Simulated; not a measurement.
# ZnO (P6_3mc): Mg_Zn, q = +1

How does the lattice of ZnO (P6_3mc) respond to Mg_Zn at charge +1, and which states lie at the filling edge? The model is a cell of 72 host atoms with 1 Zn taken out and 1 Mg put in.

Program: an electronic-structure code. Level of theory: plane-wave PAW DFT, r2SCAN; relaxation and single points of a defect supercell at fixed charge in a uniform background. Results are calculated unless marked as measured.

### 1. The structure

The cell holds 72 atoms: 35 Zn, 36 O and 1 Mg. Cell: a = 9.705 Å, b = 9.705 Å, c = 10.424 Å, α = 90.0°, β = 90.0°, γ = 120.0°. It derives from ZnO (space group P6_3mc). Nearest the centre at fractional (0.444, 0.556, 0.500): Mg38 at 0.00 Å, O11 at 1.97 Å, O43 at 1.97 Å, O35 at 1.97 Å, O40 at 1.98 Å, Zn9 at 3.21 Å, Zn41 at 3.21 Å, Zn13 at 3.21 Å. The cell carries charge +1.

Structure file:

```xyz
72
Lattice="9.7047 0.0000 0.0000 -4.8523 8.4045 0.0000 0.0000 0.0000 10.4244" Properties=species:S:1:pos:R:3 pbc="T T T"
Zn    1.6174    0.9338    2.6083
Zn    0.0000    1.8677    0.0022
O     1.6174    0.9338    4.5862
O     0.0000    1.8677    1.9801
Zn    1.6174    0.9338    7.8205
Zn    0.0000    1.8677    5.2144
O     1.6174    0.9338    9.7984
O     0.0000    1.8677    7.1923
Zn    0.0000    3.7353    2.6083
Zn   -1.6174    4.6692    0.0022
O     0.0000    3.7353    4.5862
O    -1.6174    4.6692    1.9801
Zn    0.0000    3.7353    7.8205
Zn   -1.6174    4.6692    5.2144
O     0.0000    3.7353    9.7984
O    -1.6174    4.6692    7.1923
Zn   -1.6174    6.5368    2.6083
Zn   -3.2349    7.4707    0.0022
O    -1.6174    6.5368    4.5862
O    -3.2349    7.4707    1.9801
Zn   -1.6174    6.5368    7.8205
Zn   -3.2349    7.4707    5.2144
O    -1.6174    6.5368    9.7984
O    -3.2349    7.4707    7.1923
Zn    4.8523    0.9338    2.6083
Zn    3.2349    1.8677    0.0022
O     4.8523    0.9338    4.5862
O     3.2349    1.8677    1.9801
Zn    4.8523    0.9338    7.8205
Zn    3.2349    1.8677    5.2144
O     4.8523    0.9338    9.7984
O     3.2349    1.8677    7.1923
Zn    3.2349    3.7353    2.6083
Zn    1.6174    4.6692    0.0022
O     3.2349    3.7353    4.5862
O     1.6174    4.6692    1.9801
Zn    3.2349    3.7353    7.8205
Mg    1.6174    4.6692    5.2144
O     3.2349    3.7353    9.7984
O     1.6174    4.6692    7.1923
Zn    1.6174    6.5368    2.6083
Zn    0.0000    7.4707    0.0022
O     1.6174    6.5368    4.5862
O     0.0000    7.4707    1.9801
Zn    1.6174    6.5368    7.8205
Zn    0.0000    7.4707    5.2144
O     1.6174    6.5368    9.7984
O     0.0000    7.4707    7.1923
Zn    8.0872    0.9338    2.6083
Zn    6.4698    1.8677    0.0022
O     8.0872    0.9338    4.5862
O     6.4698    1.8677    1.9801
Zn    8.0872    0.9338    7.8205
Zn    6.4698    1.8677    5.2144
O     8.0872    0.9338    9.7984
O     6.4698    1.8677    7.1923
Zn    6.4698    3.7353    2.6083
Zn    4.8523    4.6692    0.0022
O     6.4698    3.7353    4.5862
O     4.8523    4.6692    1.9801
Zn    6.4698    3.7353    7.8205
Zn    4.8523    4.6692    5.2144
O     6.4698    3.7353    9.7984
O     4.8523    4.6692    7.1923
Zn    4.8523    6.5368    2.6083
Zn    3.2349    7.4707    0.0022
O     4.8523    6.5368    4.5862
O     3.2349    7.4707    1.9801
Zn    4.8523    6.5368    7.8205
Zn    3.2349    7.4707    5.2144
O     4.8523    6.5368    9.7984
O     3.2349    7.4707    7.1923
```

Screening for the image-charge correction: ε∞ = (5.30, 5.30, 5.34), ε0 = (10.07, 10.07, 10.93), from a response run on this crystal (DFPT, PBEsol) at that run's own cell.

The cell's shortest repeat is 9.7 Å.

The run is spin-polarised, with the moment locked to 1 μB.

### 2. Geometry, r2SCAN

Random displacements of about 0.05 Å break the site symmetry at the start, so that the relaxation can reach a distorted minimum if there is one. Forces are taken at one point at (¼, ¼, ¼). The cell holds 1 electron fewer than the neutral one, with a uniform background that keeps it neutral on the whole. The electron count is odd, so at least one spin is unpaired; this run locks the moment at 1 μB.

Input file qp1_M1.relax/input.yaml:

```yaml
crystal:
  lattice:
    - [3.23489549, 0.0, 0.0]
    - [-1.61744775, 2.80150168, 0.0]
    - [0.0, 0.0, 5.2122085]
  atoms:
    - { symbol: Zn, position: [0.66666667, 0.33333333, 0.50041752] }
    - { symbol: Zn, position: [0.33333333, 0.66666667, 0.00041752] }
    - { symbol: O, position: [0.66666667, 0.33333333, 0.87989248] }
    - { symbol: O, position: [0.33333333, 0.66666667, 0.37989248] }
  supercell: [3, 3, 2]
  defects: [{ substitution: { at: 37, symbol: Mg } }]
total_charge: 1
basis:
  ecutwfc: 500
  xc_grid: 2
hamiltonian:
  xc: r2scan
  pseudopotentials: { kind: paw, paw: { folder: soft_1 } }
kpoints:
  mp_grid: { grid: [1, 1, 1], shift: [0.25, 0.25, 0.25] }
magnetization:
  spin_polarized: true
  initial_magnetization: 1
  spin_locking: { lock_magnetization: hard }
scf:
  occupations: { method: fixed }
  max_iter: 80
output:
  forces: true
  charged_corrections: { epsilon: [5.3, 5.3, 5.34], static_epsilon: [10.07, 10.07, 10.93] }
relax:
  f_tol: 0.02
  max_steps: 80
  random_displacement: { amplitude: 0.05, seed: 7640 }
checkpoint:
  write: "../qp1_M1.relax.run"
  compress: false
  write_wavefunctions: true
  write_every: 100000
```

The run is started by

```console
$ dft run input.yaml --threads 4 --pin off --max-ram 15073MiB --backend cpu --events-out ev --progress --plain --runs-dir out
```

Numbers of over 12 decimals in the logs are rounded to 6 here.

Output:

```text
[... repeated set-up lines and file paths are left out, and long positions are rounded to six places ...]
Warning: This run holds its total moment fixed (magnetization.spin_locking.lock_magnetization: hard) and mixes its density by anderson or broyden (scf.mixing.algorithm, typed or taken by auto). [...]
Engine: dft, aarch64-unknown-linux-gnu
Pseudopotentials: kind: paw
Pseudopotential: Zn, paw, valence charge 12, recommended cutoff 500 eV (meta_gga), soft_1/Zn.paw
Pseudopotential: O, paw, valence charge 6, recommended cutoff 500 eV (meta_gga), soft_1/O.paw
Pseudopotential: Mg, paw, valence charge 10, recommended cutoff 500 eV (meta_gga), soft_1/Mg.paw
Functional definition: r2SCAN
  parameter k0 = 0.174
  parameter k1 = 0.065
  parameter a1 = 4.9479
  exchange = r2scan_x(k0 = k0, k1 = k1, a1 = a1)
  correlation = r2scan_c
Crystal: 72 atoms, lattice volume = 850.248 Å³
Basis set: ecut = 500 eV, 21561 PW (Γ), exchange–correlation on 144×144×160 points (8 copies of the dense FFT grid, shifted against one another)
Bands: 395, of which v1, the nominal top of the filled ones, is band 323 counted from 1 (322 counted from 0)
Symmetry: 1 space group operations
k-points: 1
Non-local potential: Zn, projectors of the file, l = 0: 2, l = 1: 2, l = 2: 3, l = 3: 1
Non-local potential: O, projectors of the file, l = 0: 2, l = 1: 2, l = 2: 1
Non-local potential: Mg, projectors of the file, l = 0: 3, l = 1: 2, l = 2: 1
PAW form: soft (Blöchl's): semilocal exchange-correlation on the pseudo side does not see the compensation charge
PAW frozen core: Zn, regenerated for the run's functional (the file was generated under x = pbe(κ = 0.804, μ = 0.219515), c = pbe(β = 0.066725))
PAW frozen core: O, regenerated for the run's functional (the file was generated under x = pbe(κ = 0.804, μ = 0.219515), c = pbe(β = 0.066725))
PAW frozen core: Mg, regenerated for the run's functional (the file was generated under x = pbe(κ = 0.804, μ = 0.219515), c = pbe(β = 0.066725))
PAW one-centre angular grid: Zn, 590 points (default); XC on 160 Gauss nodes
PAW one-centre angular grid: O, 302 points (default); XC on 160 Gauss nodes
PAW one-centre angular grid: Mg, 302 points (default); XC on 224 Gauss nodes
Initial density: superposition of atomic densities (chi_scale 0.1, normalization cell, long waves kept (reshape's long-wave potential 0.09 eV rms))
Starting moments: Σ|m| = 1 μB on 72 of 72 sites
Initial wavefunctions: pseudopotential atomic-orbital guess
Functional: x = r2scan, c = r2scan; τ floored in thin density (d = 2e-4 eV/Å³)
SCF iter   1: F=—  HF=-138847.134844 eV  |F-HF|=—  |Δ(HF+E_count)|=         —  Δρ=6.56e-2 (↑6.40e-2 ↓6.56e-2)  dr2=7.55e1  dr2_τ=3.93e-1  dr2_m=3.32e-2  M=1.000 μB ∫|m|=1.055 μB  β_m=1.20  ethr=3.10e-3  ⟨swp⟩=4.0  Hψ=2874  notcnv=0  defer=138
preconditioner: auto → Resta (q_TF=auto, 2.606 Å⁻¹)  ε∞=5.7  [insulator: Δε(μ)=0.024 eV  Ē_g=14.904 eV  n_scr=242 (ndim 8)  ℏωp=32.1 eV  f_vac=0.000  ε∞_Penn≈5.7]
spin=Collinear: Resta preconditioning applied to the charge; magnetization (m = ρ↑ − ρ↓) channel mixes plain (no charge-response kernel on spin).
SCF iter   2: F=—  HF=-138829.867586 eV  |F-HF|=—  |Δ(HF+E_count)|=    1.73e1  Δρ=3.46e-2 (↑3.46e-2 ↓3.39e-2)  dr2=2.41e1  dr2_τ=9.08e-2  dr2_m=2.80e-3  M=1.000 μB ∫|m|=1.193 μB  β_m=1.20  ethr=3.10e-3  ⟨swp⟩=2.0  Hψ=1433  notcnv=0  defer=139  κ⁻¹=1.0e0(r=1)
SCF iter   3: F=—  HF=-138826.818506 eV  |F-HF|=—  |Δ(HF+E_count)|=    3.05e0  Δρ=9.05e-3 (↑8.94e-3 ↓9.05e-3)  dr2=2.77e0  dr2_τ=1.52e-2  dr2_m=1.44e-3  M=1.000 μB ∫|m|=1.243 μB  β_m=1.20  ethr=3.10e-3  ⟨swp⟩=2.0  Hψ=1369  notcnv=0  defer=139  κ⁻¹=1.4e-2(r=2)
SCF iter   4: F=—  HF=-138826.403809 eV  |F-HF|=—  |Δ(HF+E_count)|=   4.15e-1  Δρ=4.61e-3 (↑4.50e-3 ↓4.61e-3)  dr2=5.47e-1  dr2_τ=7.77e-3  dr2_m=1.46e-3  M=1.000 μB ∫|m|=1.222 μB  β_m=1.20  ethr=4.29e-4  ⟨swp⟩=2.0  Hψ=1306  notcnv=0  defer=140  κ⁻¹=8.6e-3(r=3)
SCF iter   5: F=—  HF=-138826.800042 eV  |F-HF|=—  |Δ(HF+E_count)|=   3.96e-1  Δρ=3.94e-3 (↑3.93e-3 ↓3.94e-3)  dr2=2.24e-1  dr2_τ=1.75e-3  dr2_m=6.07e-5  M=1.000 μB ∫|m|=1.240 μB  β_m=1.20  ethr=8.47e-5  ⟨swp⟩=2.0  Hψ=1227  notcnv=0  defer=141  κ⁻¹=7.2e-4(r=4)
SCF iter   6: F=—  HF=-138826.883086 eV  |F-HF|=—  |Δ(HF+E_count)|=   8.30e-2  Δρ=9.57e-4 (↑7.84e-4 ↓9.57e-4)  dr2=2.27e-2  dr2_τ=2.49e-4  dr2_m=4.49e-4  M=1.000 μB ∫|m|=1.246 μB  β_m=1.20  ethr=3.47e-5  ⟨swp⟩=2.0  Hψ=1307  notcnv=0  defer=141  κ⁻¹=1.9e-4(r=5)
SCF iter   7: F=—  HF=-138826.871112 eV  |F-HF|=—  |Δ(HF+E_count)|=   1.20e-2  Δρ=5.83e-4 (↑5.83e-4 ↓5.55e-4)  dr2=6.54e-3  dr2_τ=5.62e-5  dr2_m=2.80e-5  M=1.000 μB ∫|m|=1.244 μB  β_m=1.20  ethr=3.52e-6  ⟨swp⟩=2.5  Hψ=1305  notcnv=0  defer=141  κ⁻¹=6.1e-5(r=6)
SCF iter   8: F=—  HF=-138826.870639 eV  |F-HF|=—  |Δ(HF+E_count)|=   4.73e-4  Δρ=3.92e-4 (↑3.92e-4 ↓3.70e-4)  dr2=1.43e-3  dr2_τ=1.66e-5  dr2_m=9.13e-6  M=1.000 μB ∫|m|=1.243 μB  β_m=1.20  ethr=1.01e-6  ⟨swp⟩=2.0  Hψ=1438  notcnv=0  defer=141  κ⁻¹=1.5e-5(r=7)
SCF iter   9: F=—  HF=-138826.880010 eV  |F-HF|=—  |Δ(HF+E_count)|=   9.37e-3  Δρ=3.57e-4 (↑3.40e-4 ↓3.57e-4)  dr2=1.67e-3  dr2_τ=5.75e-6  dr2_m=2.49e-6  M=1.000 μB ∫|m|=1.243 μB  β_m=1.20  ethr=2.22e-7  ⟨swp⟩=2.0  Hψ=1307  notcnv=0  defer=141  κ⁻¹=4.0e-6(r=8)
SCF iter  10: F=—  HF=-138826.880571 eV  |F-HF|=—  |Δ(HF+E_count)|=   5.61e-4  Δρ=1.67e-4 (↑1.65e-4 ↓1.67e-4)  dr2=5.24e-4  dr2_τ=1.62e-6  dr2_m=2.25e-7  M=1.000 μB ∫|m|=1.243 μB  β_m=1.20  ethr=2.22e-7  ⟨swp⟩=2.0  Hψ=1212  notcnv=0  defer=141  κ⁻¹=1.1e-6(r=8)
SCF iter  11: F=—  HF=-138826.880255 eV  |F-HF|=—  |Δ(HF+E_count)|=   3.16e-4  Δρ=7.08e-5 (↑7.08e-5 ↓7.02e-5)  dr2=1.17e-4  dr2_τ=5.91e-7  dr2_m=2.11e-7  M=1.000 μB ∫|m|=1.243 μB  β_m=1.20  ethr=8.13e-8  ⟨swp⟩=3.0  Hψ=1287  notcnv=0  defer=141  κ⁻¹=4.5e-6(r=8)
SCF iter  12: F=—  HF=-138826.880146 eV  |F-HF|=—  |Δ(HF+E_count)|=   1.09e-4  Δρ=3.65e-5 (↑3.63e-5 ↓3.65e-5)  dr2=1.78e-5  dr2_τ=2.68e-7  dr2_m=8.33e-8  M=1.000 μB ∫|m|=1.243 μB  β_m=1.20  ethr=1.82e-8  ⟨swp⟩=2.0  Hψ=1213  notcnv=0  defer=141  κ⁻¹=1.2e-5(r=8)
SCF iter  13: F=-138826.880163 eV  HF=-138826.880162 eV  |F-HF|=1.33e-6  |Δ(HF+E_count)|=   1.56e-5  Δρ=1.13e-5 (↑9.61e-6 ↓1.13e-5)  dr2=1.51e-6  dr2_τ=2.62e-8  dr2_m=4.02e-8  M=1.000 μB ∫|m|=1.243 μB  ethr=1.55e-9  ⟨swp⟩=3.0  Hψ=2088  notcnv=0
SCF 1 converged in 13 iterations: F = -138826.880163 eV  dr2 = 1.51e-6
  greatest PAW one-centre occupation: 1.000 electrons in one spin orbital (limit 2), on the Mg atom at site 37 (counted from 0), in its partial waves of l = 0
[...]
SCF iter   1: F=—  HF=-138827.962840 eV  |F-HF|=—  |Δ(HF+E_count)|=         —  Δρ=2.58e-5 (↑2.58e-5 ↓2.56e-5)  dr2=1.16e-5  dr2_τ=1.21e-7  dr2_m=6.58e-8  M=1.000 μB ∫|m|=1.245 μB  β_m=1.20  ethr=1.80e-9  ⟨swp⟩=1.0  Hψ=1998  notcnv=0  defer=132
SCF iter   2: F=—  HF=-138827.962847 eV  |F-HF|=—  |Δ(HF+E_count)|=   7.71e-6  Δρ=1.93e-5 (↑1.87e-5 ↓1.93e-5)  dr2=7.24e-6  dr2_τ=5.38e-8  dr2_m=1.04e-8  M=1.000 μB ∫|m|=1.245 μB  β_m=1.20  ethr=1.80e-9  ⟨swp⟩=1.0  Hψ=658  notcnv=0  defer=132  κ⁻¹=1.0e0(r=1)
SCF iter   3: F=—  HF=-138827.962855 eV  |F-HF|=—  |Δ(HF+E_count)|=   7.70e-6  Δρ=8.09e-6 (↑8.09e-6 ↓6.86e-6)  dr2=1.96e-6  dr2_τ=8.99e-9  dr2_m=1.75e-8  M=1.000 μB ∫|m|=1.245 μB  β_m=1.20  ethr=1.12e-9  ⟨swp⟩=3.0  Hψ=1438  notcnv=0  defer=132  κ⁻¹=8.6e-2(r=2)
SCF iter   4: F=—  HF=-138827.962856 eV  |F-HF|=—  |Δ(HF+E_count)|=   3.81e-7  Δρ=3.62e-6 (↑3.18e-6 ↓3.62e-6)  dr2=4.04e-7  dr2_τ=2.15e-9  dr2_m=8.26e-9  M=1.000 μB ∫|m|=1.245 μB  β_m=1.20  ethr=3.04e-10  ⟨swp⟩=3.0  Hψ=1390  notcnv=0  defer=132  κ⁻¹=4.4e-2(r=3)
SCF iter   5: F=—  HF=-138827.962855 eV  |F-HF|=—  |Δ(HF+E_count)|=   5.91e-8  Δρ=2.68e-6 (↑2.64e-6 ↓2.68e-6)  dr2=1.44e-7  dr2_τ=1.26e-9  dr2_m=8.10e-10  M=1.000 μB ∫|m|=1.245 μB  β_m=1.20  ethr=6.26e-11  ⟨swp⟩=2.0  Hψ=1253  notcnv=0  defer=132  κ⁻¹=1.1e-2(r=4)
SCF iter   6: F=-138827.962856 eV  HF=-138827.962856 eV  |F-HF|=3.70e-8  |Δ(HF+E_count)|=   1.59e-7  Δρ=1.57e-6 (↑1.54e-6 ↓1.57e-6)  dr2=4.62e-8  dr2_τ=3.15e-10  dr2_m=1.10e-10  M=1.000 μB ∫|m|=1.245 μB  ethr=1.55e-11  ⟨swp⟩=3.0  Hψ=2086  notcnv=0
SCF 4 converged in 6 iterations: F = -138827.962856 eV  dr2 = 4.62e-8
relax step   4: F+E_penalty+E_count = -138827.96285565 eV  Δ(F+E_penalty+E_count) = -3.381e-6 eV  max|allowed force component| = 1.643e-2 eV/Å  Δτ_max = 0.0000 Å  (6 SCF iters, accepted)
NSCF: frozen V_eff on 1 k-points
the band table was solved once a step of the walk had ended and its energy, with any forces and stress, was formed, with the checks that follow a solve (3057 applications of the Hamiltonian). They found nothing against the state; [...]
iter 1 solved again at ethr=7.13e-12 eV; its pass at ethr=3.10e-3 eV (dr2=4.60e-8 eV) is discarded
SCF iter   1: F=—  HF=-138827.962856 eV  |F-HF|=—  |Δ(HF+E_count)|=         —  Δρ=1.57e-6 (↑1.53e-6 ↓1.57e-6)  dr2=4.61e-8  dr2_τ=3.15e-10  dr2_m=1.10e-10  M=1.000 μB ∫|m|=1.245 μB  β_m=1.20  ethr=7.13e-12  ⟨swp⟩=1.0  Hψ=2198  notcnv=0
SCF iter   2: F=-138827.962856 eV  HF=-138827.962856 eV  |F-HF|=1.66e-8  |Δ(HF+E_count)|=   2.50e-8  Δρ=1.22e-6 (↑1.19e-6 ↓1.22e-6)  dr2=3.17e-8  dr2_τ=1.43e-10  dr2_m=2.33e-11  M=1.000 μB ∫|m|=1.245 μB  ethr=7.13e-12  ⟨swp⟩=2.0  Hψ=1443  notcnv=0
SCF 5 converged in 2 iterations: F = -138827.962856 eV  dr2 = 3.17e-8
NSCF: frozen V_eff on 1 k-points
the band table was solved once a step of the walk had ended and its energy, with any forces and stress, was formed, with the checks that follow a solve (2236 applications of the Hamiltonian). They found nothing against the state; [...]
SCF converged after 2 iterations
Stability not checked: this state was not tested for a lower state beside it, because the mixer in use, unlike msr1, does not test its closes by its own steps (another_mixer; see scf.mixing.algorithm and scf.lower_state_search)
Magnetization: 1.0000 μB (323.0000 up, 322.0000 down)
Absolute magnetization: 1.2493 μB (∫|ρ↑−ρ↓|, with the PAW one-centre terms)
Spin contamination: 0.0008 ħ² per cell (⟨S²⟩ above its minimum at these occupations)
Per-site moments (μB) at R_I (Å): [(0.00886732, 0.812714), (0.00914561, 0.812432), (0.022048, 0.812954), [... 69 left out ...]
Free energy (F): -138827.962856 eV
Harris-Foulkes:  -138827.962856 eV  (|F-HF|=1.66e-8)
Internal energy: -138827.962856 eV  (E = F + TS)
E sigma→0 (E₀):  -138827.962856 eV
Fermi energy:    6.568243 (↑ 6.568243, ↓ 6.559551) eV
--- Per-component energies (eV) ---
  E_band       = 451.092842
  E_kinetic    = 11247.108322
  E_local      = -79762.875399  (includes V_loc(G=0)·N_el)
  E_nonlocal   = 31159.932093
  E_hartree    = 30003.287971
  E_xc         = -4992.847826
  E_vxc        = -5461.090890  (∫ρ·V_xc dr)
  E_paw        = -73378.011555  (= ΣΔE_a)
  E_vpaw       = -17061.345345  (= ΣTr[D̂ρ^β])
  E_aug_tail   = 0.011712  (compensation charges beyond the density's cutoff)
  E_vtau       = 322.762770  (kinetic-family band-sum trace: ∫τ·v_τ [+ j·A + Jᵃ·Aᵃ] dr)
  E_ewald      = -53097.000496
  E_core_change = -7.567679  (= ΣΔE_core)
  E_smearing   = -0.000000  (= −TS)
  E_closure    = -0.000000  (closes the sum)
  E_deformation_potential = 14.138051  (in the stress; not in F)
  Σ components = -138827.962856   (vs F -138827.962856, Δ=0.00e0)
--- Forces (eV/Å), atoms counted from 1 ---
  atom   1  Zn     0.00274886    -0.00726879     0.00183233
  atom   2  Zn     0.00666508    -0.00541138     0.00012492
  [... 6 atoms left out ...]
  atom   9  Zn     0.00473304     0.01025434    -0.00458041
  [... 1 atom left out ...]
  atom  11  O     -0.00040513     0.00985991     0.00301285
  [... 1 atom left out ...]
  atom  13  Zn     0.00085470    -0.00189252     0.00078217
  [... 19 atoms left out ...]
  atom  33  Zn     0.00120060     0.00117348     0.00346274
  [... 1 atom left out ...]
  atom  35  O      0.00078526     0.00117582     0.00143769
  [... 2 atoms left out ...]
  atom  38  Mg     0.01034939    -0.00464866    -0.00792977
  [... 1 atom left out ...]
  atom  40  O      0.00700295     0.00167066    -0.01030965
  atom  41  Zn    -0.00313227    -0.00941891     0.00041663
  [... 1 atom left out ...]
  atom  43  O     -0.00733515     0.00004189     0.00649000
  [... 1 atom left out ...]
  atom  45  Zn    -0.00264687    -0.00632769     0.00009763
  [... 27 atoms left out ...]
  max |Σ_I F_I| component: 2.54e-2 eV/Å
--- Charged-cell corrections in eV (Makov–Payne, q = +1.000 e, ε = [10.070, 10.070, 10.930]) ---
  F (periodic)     = -138827.962856  (uncorrected; the corrections below are reported, never added to it)
  E_corr1          = +0.209311  (monopole, q²α_M/2ε̄L, of the cell on which ε is isotropic)
  F Makov-Payne    = -138827.753544  (F + E_corr1; no measured alignment; for a localised charge, not one spread in a band: unchecked)
  no potential alignment in this run, which stands beside a crystal: run the host's input off dft write-host-input, and read the two finished runs by dft place-levels (neither reads a slab, a wire or a sheet, whose cell leaves a vacuum)
--- Band table (eV) ---
  k-point 0 ↑: bands = ["-68.6621", "-33.7841", "-33.7804", "-33.7788", [... 387 left out ...] "17.7552", "17.7631", "17.7765", "17.8106"]
  k-point 0 ↓: bands = ["-68.6622", "-33.7843", "-33.7805", "-33.7790", [... 387 left out ...] "17.7565", "17.7640", "17.7777", "17.8144"]
--- Relaxed structure (4 steps of the walk, 4 accepted, 0 SCFs on fresh bases) ---
  F+E_penalty+E_count = -138827.96285565 eV   max|allowed force component| = 1.643e-2 eV/Å
  atoms:
    - { symbol: Zn, position: [0.222473, 0.111247, 0.250410] }
    - { symbol: Zn, position: [0.111064, 0.222499, 2.039029315051076e-5] }
    [... 6 atoms left out ...]
    - { symbol: Zn, position: [0.221317, 0.443891, 0.250633] }
    [... 1 atom left out ...]
    - { symbol: O, position: [0.222468, 0.444617, 0.440161] }
    [... 1 atom left out ...]
    - { symbol: Zn, position: [0.223025, 0.444932, 0.750642] }
    [... 19 atoms left out ...]
    - { symbol: Zn, position: [0.556218, 0.444098, 0.250811] }
    [... 1 atom left out ...]
    - { symbol: O, position: [0.555331, 0.444609, 0.440411] }
    [... 2 atoms left out ...]
    - { symbol: Mg, position: [0.444358, 0.555555, 0.499920] }
    [... 1 atom left out ...]
    - { symbol: O, position: [0.444532, 0.555591, 0.689376] }
    - { symbol: Zn, position: [0.556291, 0.778869, 0.250610] }
    [... 1 atom left out ...]
    - { symbol: O, position: [0.555294, 0.777469, 0.440197] }
    [... 1 atom left out ...]
    - { symbol: Zn, position: [0.555147, 0.777068, 0.750689] }
    [... 27 atoms left out ...]
```

Wall time 4.9 min (4 threads of Arm Neoverse V2, shared host); peak memory 5 GiB.

Relaxation path:

| step | energy less that of the first step (eV) | largest force component (eV/Å) |
| --- | --- | --- |
| 1 | 0.0000 | 0.9336 |
| 2 | -0.6112 | 0.6079 |
| 3 | -1.0827 | 0.0165 |
| 4 | -1.0827 | 0.0164 |

The atoms that moved most (Å, from the sites as typed, ahead of the random displacement):

| atom | dx | dy | dz | length |
| --- | --- | --- | --- | --- |
| O36 | 0.001 | -0.001 | 0.014 | 0.014 |
| Zn34 | 0.001 | 0.000 | 0.013 | 0.013 |
| Zn33 | 0.008 | -0.004 | 0.006 | 0.011 |
| Zn9 | -0.006 | -0.006 | 0.004 | 0.009 |
| Zn62 | -0.001 | -0.007 | -0.006 | 0.009 |
| Zn41 | 0.002 | 0.008 | 0.003 | 0.009 |
| Zn45 | -0.001 | -0.007 | 0.004 | 0.008 |
| Zn6 | -0.007 | 0.002 | -0.004 | 0.008 |

The largest force component ends at 0.0164 eV/Å, within the tolerance of 0.02 eV/Å. The energy fell by 1.08 eV, counted from the randomly displaced start.

Neighbours of Mg38 at the end:

| atom | distance (Å) |
| --- | --- |
| O35 | 1.966 |
| O11 | 1.966 |
| O43 | 1.966 |
| O40 | 1.975 |
| Zn33 | 3.204 |
| Zn9 | 3.204 |
| Zn41 | 3.206 |
| Zn13 | 3.208 |
| Zn45 | 3.209 |
| Zn37 | 3.209 |
| O36 | 3.217 |
| Zn14 | 3.233 |
| Zn70 | 3.234 |
| Zn62 | 3.235 |
| Zn46 | 3.235 |
| Zn30 | 3.235 |

(Part 1 of 2 ends here.)

[Logs are printed without paths, hosts, clocks, repeated set-up lines and the standing remarks that a program may print on its own settings, such as how far it seeks lower states.]

[Hosts, paths, dates, database ids (printed as entryN), source tags and the programs' standing remarks are cut or masked in the printed files.]

[A defect's name tells the site on which it was built; relaxed atoms can leave that site.]

[For some hosts the program warned that the k-mesh of the response run may be too coarse for force constants and the static dielectric constant; such warnings are not shown here.]
